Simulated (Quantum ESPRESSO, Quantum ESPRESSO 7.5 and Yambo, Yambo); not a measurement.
**TlCl (Fm-3m): G0W0 on several meshes in Yambo**

Aim: the GW shift of TlCl (Fm-3m) against the k mesh.

Calculated with Quantum ESPRESSO 7.5 and Yambo 5.3.0; LDA and many-body steps on it, plane waves.

**1. The starting structure**

Symmetry: Fm-3m, No. 225, cubic system. The conventional cell has a = 6.439 Å, b = 6.439 Å, c = 6.439 Å, α = 90.00°, β = 90.00°, γ = 90.00°. Nearest to Tl lie 6 Cl at 3.22 Å. Cl has 6 Tl at 3.22 Å nearest. Farther neighbours and most contacts between anions are not listed.

The cell and positions are those that the Materials Project relaxed with its own functionals (PBE, PBE+U or r2SCAN), kept fixed. This is not the form that TlCl usually takes at ambient conditions. Spin-orbit coupling is left out unless a step names it.

**2. Empty states on the mesh, 4×4×4 mesh, 438 bands**

This step: Quantum ESPRESSO 7.5; DFT, LDA, plane waves, norm-conserving pseudopotentials.

The sums over transitions need many empty states on a uniform mesh; this step solves for them.

pw.in

```
&control
  calculation = 'nscf'
  prefix = 'x'
  outdir = 'o'
  pseudo_dir = 'pseudo'
/
&system
  ibrav = 0
  nat = 2
  ntyp = 2
  ecutwfc = 54.0
  nbnd = 438
  force_symmorphic = .true.
/
&electrons
  conv_thr = 1e-9
  electron_maxstep = 80
  diago_full_acc = .true.
  diago_thr_init = 5e-6
/
ATOMIC_SPECIES
  Tl 204.38 Tl.upf
  Cl 35.45 Cl.upf
CELL_PARAMETERS angstrom
  0.0000000000 3.2195507644 3.2195507644
  3.2195507644 0.0000000000 3.2195507644
  3.2195507644 3.2195507644 0.0000000000
ATOMIC_POSITIONS crystal
  Tl 0.0000000000 0.0000000000 0.0000000000
  Cl 0.5000000000 0.5000000000 0.5000000000
K_POINTS automatic
  4 4 4 0 0 0
```

Launch:

```bash
$ OMP_NUM_THREADS=1 mpirun -n 4 pw.x -nk 4 -in pw.in > pw.out
```

The log of the run:

```text
Program PWSCF v.7.5 starts

     This program is part of the open-source Quantum ESPRESSO suite
     for quantum simulation of materials; please cite
         "P. Giannozzi et al., J. Phys.:Condens. Matter 21 395502 (2009);
         "P. Giannozzi et al., J. Phys.:Condens. Matter 29 465901 (2017);
         "P. Giannozzi et al., J. Chem. Phys. 152 154105 (2020);
     in publications or presentations arising from this work. More details at

     Atomic positions and unit cell read from directory:
     o/x.save/

     Message from routine setup:
[...]
54.6323  55.6428  55.6428  55.9376  55.9969  55.9969  59.6080  59.6080
     [... 43 further rows ...]
   192.2760 192.2760 192.4549 192.4549 192.7238 193.1016 193.1016 193.1234
   193.1234 193.6226 195.1310 195.4370 195.4370 195.8670

          k = 0.3536 0.0000 0.0000 (  3042 PWs)   bands (ev):

     [... further k-points ...]

     highest occupied, lowest unoccupied level (ev):     3.5212    5.6967

     XML data file, pseudopotentials, collected wavefunctions

=------------------------------------------------------------------------------=
   JOB DONE.
=------------------------------------------------------------------------------=
```

Run time: 55 s. Hardware: 4 MPI ranks of Arm Neoverse V1, shared host; peak memory 0.74 GiB; 3.7 min of CPU time.

Numbers from this step:

* gap: 2.175 eV
* k of the valence top: 0, 0, -0.5
* k of the conduction bottom: 0, 0, -0.5
* least direct gap: 2.175 eV
* k points computed: 8
* lowest point of the top converged band, above the valence top: 190.6815 eV

On this mesh the gap is 2.175 eV.

The density comes from a self-consistent run that is not shown.

**3. Conversion and set-up**

This step: Yambo 5.3.0; conversion and set-up on LDA, plane waves, norm-conserving pseudopotentials.

The states are converted to the many-body program's format and the q mesh is built.

Launch:

```bash
$ (cd o/x.save; p2y > p2y.log; mv SAVE ../..); yambo > setup.log
```

The log of the run:

```text
 Yambo, version 5.3.0

 [02] CORE Variables Setup
 =========================

  [02.01] Unit cells
  ==================

  Cell kind             :  FCC
  Atoms in the cell     :  Tl  Cl
  number of Tl atoms    :  1
  number of Cl atoms    :  1

  List of atomic masses
  Mass of Tl    :  204.3800
  Mass of Cl    :  35.45000

  List of atomic coordinates    : [cc]
  Tl1       :  0.000000  0.000000  0.000000  order 1
  Cl1       :  6.084069  6.084069  6.084069  order 2

  Alat factors          :  6.084069  6.084069  6.084069 [a.u.]
  Direct lattice volume :  450.4146 [a.u.]
[...]
==========================================

 IBZ Q-points                                      :   8
 BZ  Q-points                                      :   64

 K/Q-points units:
 rlu = crystal or reduced units; cc = cartesian coordinates; iku = interal k-units

 Q [1]          [rlu]:  0.000000  0.000000  0.000000
 Q [2]          [rlu]:  0.27021E-17  0.27021E-17  0.25000
 Q [3]          [rlu]: -0.54041E-17 -0.54041E-17 -0.50000
[...]
Q [7]          [rlu]: -0.13186E-16 -0.50000     -0.50000
 Q [8]          [rlu]:  0.250000 -0.500000 -0.250000

  [03.01] X indexes
  =================

   [03.01.01] Sigma indexes
   ========================

 [06] Game Over & Game summary
```

**4. 4×4×4**

G0W0 replaces the xc potential by the self-energy, built once from these orbitals. Only a window of levels is corrected, while the sums run over the empty bands that the input names.

This step: G0W0 on LDA, plane waves, norm-conserving pseudopotentials.

gw2.in

```
HF_and_locXC
gw0
dyson
ppa
em1d
rim_cut
RandQpts= 1000000
RandGvec= 1 RL
EXXRLvcs= 54 Ry
VXCRLvcs= 216 Ry
Chimod= "HARTREE"
% BndsRnXp
 1 | 184 |
%
NGsBlkXp= 10.5 Ry
% LongDrXp
 1 | 1 | 1 |
%
% GbndRnge
 1 | 184 |
%
DysSolver= "n"
ExtendOut
PPAPntXp= 27.21138 eV
% QPkrange
 3 | 3 | 9 | 12 |
 1 | 1 | 9 | 12 |
%
```

Launch:

```bash
$ OMP_NUM_THREADS=1 mpirun -n 4 yambo -F gw2.in -J gw2 -C gw2 > gw2.log
```

The log of the run:

```text
 Yambo, version 5.3.0

 [02] CORE Variables Setup
 =========================

  [... cell, symmetries and grids as in the set-up ...]

  [02.05] Energies & Occupations
  ==============================

  [X] === General ===
  [X] Electronic Temperature                        :  0.000000  0.000000 [eV K]
  [X] Bosonic    Temperature                        :  0.000000  0.000000 [eV K]
  [X] Finite Temperature mode                       : no
  [X] El. density                                   :  0.29965E+24 [cm-3]
  [X] Fermi Level                                   :  3.521173 [eV]

  [X] === Gaps and Widths ===
  [X] Conduction Band Min                           :  2.175479 [eV]
  [X] Valence Band Max                              :  0.000000 [eV]
  [X] Filled Bands                                  :  10
  [X] Empty Bands                                   :    11   438
  [X] Direct Gap                                    :  2.175479 [eV]
  [X] Direct Gap localized at k                     :  3
  [X] Indirect Gap                                  :  2.175479 [eV]
  [X] Indirect Gap between kpts                     :  3  3
  [X] Last valence band width                       :  2.271194 [eV]
  [X] 1st conduction band width                     :  4.579423 [eV]

 [03] Transferred momenta grid and indexing
 ==========================================

 IBZ Q-points                                      :   8
 BZ  Q-points                                      :   64

 K/Q-points units:
 rlu = crystal or reduced units; cc = cartesian coordinates; iku = interal k-units

 Q [1]          [rlu]:  0.000000  0.000000  0.000000
 Q [2]          [rlu]:  0.27021E-17  0.27021E-17  0.25000
 Q [3]          [rlu]: -0.54041E-17 -0.54041E-17 -0.50000
 Q [4]          [rlu]:  0.65930E-17  0.25000      0.25000
 Q [5]          [rlu]:  0.15700E-16  0.25000      0.50000
 Q [6]          [rlu]: -0.54041E-17  0.25000     -0.25000
 Q [7]          [rlu]: -0.13186E-16 -0.50000     -0.50000
 Q [8]          [rlu]:  0.250000 -0.500000 -0.250000

 [04] Coloumb potential Random Integration (RIM)
 ===============================================

  [04.01] RIM initialization
  ==========================

  * Diagonal components only detected *

  8 x (sBL volume)        :  0.068839 [a.u.]
  sBZ random points       :  1000000
  Points outside the sBZ  :   7996195
  RL volume               :  0.550715 [a.u.]
  Integrated volume       :  0.550977 [a.u.]

  [04.02] RIM integrals
  =====================

  Gamma point sphere radius             :  0.074341 [a.u.]
  Points outside the sphere             :   799659
  [Int_sBZ(q=0) 1/q^2]*(Vol_sBZ)^(-1/3) =:  7.764404
                                 should be <:  7.795600

  Summary of Coulomb integrals for non-metallic bands |Q|[au] RIM/Bare

  Q [1] 0.100000E-4 0.995998 * Q [2] 0.223592 1.064860
  Q [4] 0.258182 1.063169 * Q [6] 0.365124 1.026099
  Q [5] 0.428146 1.019144 * Q [3] 0.447184 1.017217
  Q [7] 0.516364 1.014132 * Q [8] 0.577312 1.010980

 [WARNING] [Xp] User bands 1-184 break level degeneracy

 [05] Dipoles
 ============

  [05.01] Setup: observables and procedures
  =========================================

 [06] Dynamic Dielectric Matrix (PPA)
 ====================================

 [WR./gw2//ndb.pp]---------------------------------------------------------------
  Brillouin Zone Q/K grids (IBZ/BZ)                :    8   64    8   64
  RL vectors                                       :   3719 [WF]
  Coulomb cutoff potential                         : none
  Electronic Temperature                           :  0.000000 [K]
  Bosonic    Temperature                           :  0.000000 [K]
  PPA    diel. fun.  energies                      : Slater exchange(X)+Perdew & Wang(C)
  wavefunctions                                    : Slater exchange(X)+Perdew & Wang(C)
  Global Gauge                                     : length
  X matrix size                                    :  283
  X band range                                     :    1  184
  X e/h energy range                               : -1.000000 -1.000000 [eV]
  X Time ordering                                  : R
  X Hxc Kernel                                     : HARTREE
  X Drude frequency                                :  0.000000  0.000000
  X poles                                          :  100.0000 [o/o]
  RL vectors in the sum                            :   3719
  [r,Vnl] included                                 : yes
  Field direction                                  :  0.577350E-5  0.577350E-5  0.577350E-5
  BZ energy Double Grid                            : no
  BZ energy DbGd points                            : 0
  BZ Q point size factor                           : -1.000000
  X Optical Averaged directions                    : none

 [07] Local Exchange-Correlation + Non-Local Fock
 ================================================

 [VXC] Plane waves :  24045
 [EXS] Plane waves :  3071

 QP @ state[ 1 ] K range:  1  1
 QP @ state[ 1 ] b range:   9  12
 QP @ state[ 2 ] K range:  3  3
 QP @ state[ 2 ] b range:   9  12

 [xc] Functional : Slater exchange(X)+Perdew & Wang(C)
 [xc] LIBXC used to calculate xc functional
  PP Number of Atomic Species                      :  2
  NLCC RL compoments                               :  24045
  PP Number of Atomic Species                      :  2
  NLCC RL compoments                               :  24045

 [xc] E_xc :  -9.372665 [Ha]
      E_xc :  -18.74533 [Ry]

  Local XC kind (lXC) : Slater exchange(X)+Perdew & Wang(C)
  Non-Local XC kind (nlXC) : Hartree-Fock

  Corrections @ K [1] :  [eV]
 <9|nlXC|9> = -18.07756 -0.29281E-17 <9|lXC|9> = -13.66538  0.94224E-25
 <10|nlXC|10> = -18.07765  0.54133E-17 <10|lXC|10> = -13.66538 -0.14161E-15
 <11|nlXC|11> = -6.272672  0.12388E-17 <11|lXC|11> = -10.42818  0.19026E-21
 <12|nlXC|12> = -6.272458  0.11440E-17 <12|lXC|12> = -10.42818  0.15373E-21

  Corrections @ K [3] :  [eV]
 <9|nlXC|9> = -18.20892  0.18910E-16 <9|lXC|9> = -13.99080 -0.26553E-16
 <10|nlXC|10> = -17.13786  0.55406E-17 <10|lXC|10> = -14.38755  0.94410E-16
 <11|nlXC|11> = -5.118275 -0.36744E-17 <11|lXC|11> = -8.435000  0.47204E-16
 <12|nlXC|12> = -5.793239  0.25428E-17 <12|lXC|12> = -9.488837 -0.76707E-16

 [08] Dyson equation: Newton solver
 ==================================

  [08.01] G0W0 (W PPA)
  ====================

  [  GW  ] Bands range     :    1  184
  [GW/PPA] G damping       :  0.100000 [eV]

  QP @ state[ 1 ] K range:  1  1
  QP @ state[ 1 ] b range:   9  12
  QP @ state[ 2 ] K range:  3  3
  QP @ state[ 2 ] b range:   9  12

   Sc/G bands                                       :    1  184
   Sc/G damping                                     :  0.100000 ev
   Sc bands terminator                              : no
   Sx RL components                                 :  3071

   QP @ state[ 1 ] K range                          :  1  1
   QP @ state[ 1 ] b range                          :   9  12
   QP @ state[ 2 ] K range                          :  3  3
   QP @ state[ 2 ] b range                          :   9  12
   GF energies kind                                 : Slater exchange(X)+Perdew & Wang(C)
   GF WF`s kind                                     : Slater exchange(X)+Perdew & Wang(C)
   Xs energies kind                                 : Slater exchange(X)+Perdew & Wang(C)
   Xs WF`s kind                                     : Slater exchange(X)+Perdew & Wang(C)

 [11] Game Over & Game summary
```

This step gave:

```
G0W0 gap on the points computed              : 3.927 eV
starting gap on the mesh                     : 2.175 eV
k of the valence top                         : 0, 0, -0.5
k of the conduction bottom                   : 0, 0, -0.5
least direct G0W0 gap on the computed points : 3.927 eV
Z at the valence top                         : 0.8002
Z at the conduction bottom                   : 0.8393
```

The gap on the mesh goes from 2.18 eV to 3.93 eV, a correction of +1.75 eV.

**5. Empty states on the mesh, 2×2×2 mesh, 184 bands**

This step: Quantum ESPRESSO 7.5; DFT, LDA, plane waves, norm-conserving pseudopotentials.

Changes to pw.in since step 2:

```diff
@@ -11,3 +11,3 @@
   ecutwfc = 54.0
-  nbnd = 438
+  nbnd = 184
   force_symmorphic = .true.
@@ -31,2 +31,2 @@
 K_POINTS automatic
-  4 4 4 0 0 0
+  2 2 2 0 0 0
```

Launch:

```bash
$ OMP_NUM_THREADS=1 mpirun -n 4 pw.x -nk 4 -in pw.in > pw.out
```

The log of the run:

```text
[banner, memory and clock lines left out]
Program PWSCF v.7.5 starts

     Atomic positions and unit cell read from directory:
     o/x.save/

     Message from routine setup:
     using ibrav=0 with symmetry is DISCOURAGED, use correct ibrav instead

     Message from routine divide_et_impera:
     suboptimal parallelization: some nodes have no k-points

     G-vector sticks info

     bravais-lattice index     =            0
     lattice parameter (alat)  =       8.6042  a.u.
     unit-cell volume          =     450.4146 (a.u.)^3
     number of atoms/cell      =            2
[...]
[... 11 further rows ...]
[...]
k =-0.3536-0.3536 0.3536 (  2998 PWs)   bands (ev):

[...]
[... 11 further rows ...]
[...]
k =-0.7071 0.0000 0.0000 (  3026 PWs)   bands (ev):

[...]
[... 11 further rows ...]
   101.0396 101.0396 102.3779 102.5060 102.6182 102.8024 103.0030 103.0030
   103.6556 103.6556 104.0609 104.6340 104.9566 104.9566 105.4392 106.6626

     highest occupied, lowest unoccupied level (ev):     3.5212    5.6967

     XML data file, pseudopotentials, collected wavefunctions
```

It took 7.6 s on 4 MPI ranks; peak memory 0.33 GiB.

This step gave:

- gap: 2.175 eV
- k of the valence top: 0, 0, -0.5
- k of the conduction bottom: 0, 0, -0.5
- least direct gap: 2.175 eV
- k points computed: 3
- lowest point of the top converged band, above the valence top: 103.1415 eV

On this mesh the gap is 2.175 eV.

(Continued in part 2 of 2.)

[Paths, hosts, dates, memory and timing lines, banners, echoed tables and standing remarks are left out of the program output.]

[Logs are printed without paths, hosts, clocks, repeated set-up lines and the standing remarks that a program may print on its own settings, such as how far it seeks lower states.]

[Runs of the session that timed out or met a known fault of the program may be left out.]

[Hosts, paths, dates, database ids (printed as entryN), source tags and the programs' standing remarks are cut or masked in the printed files.]
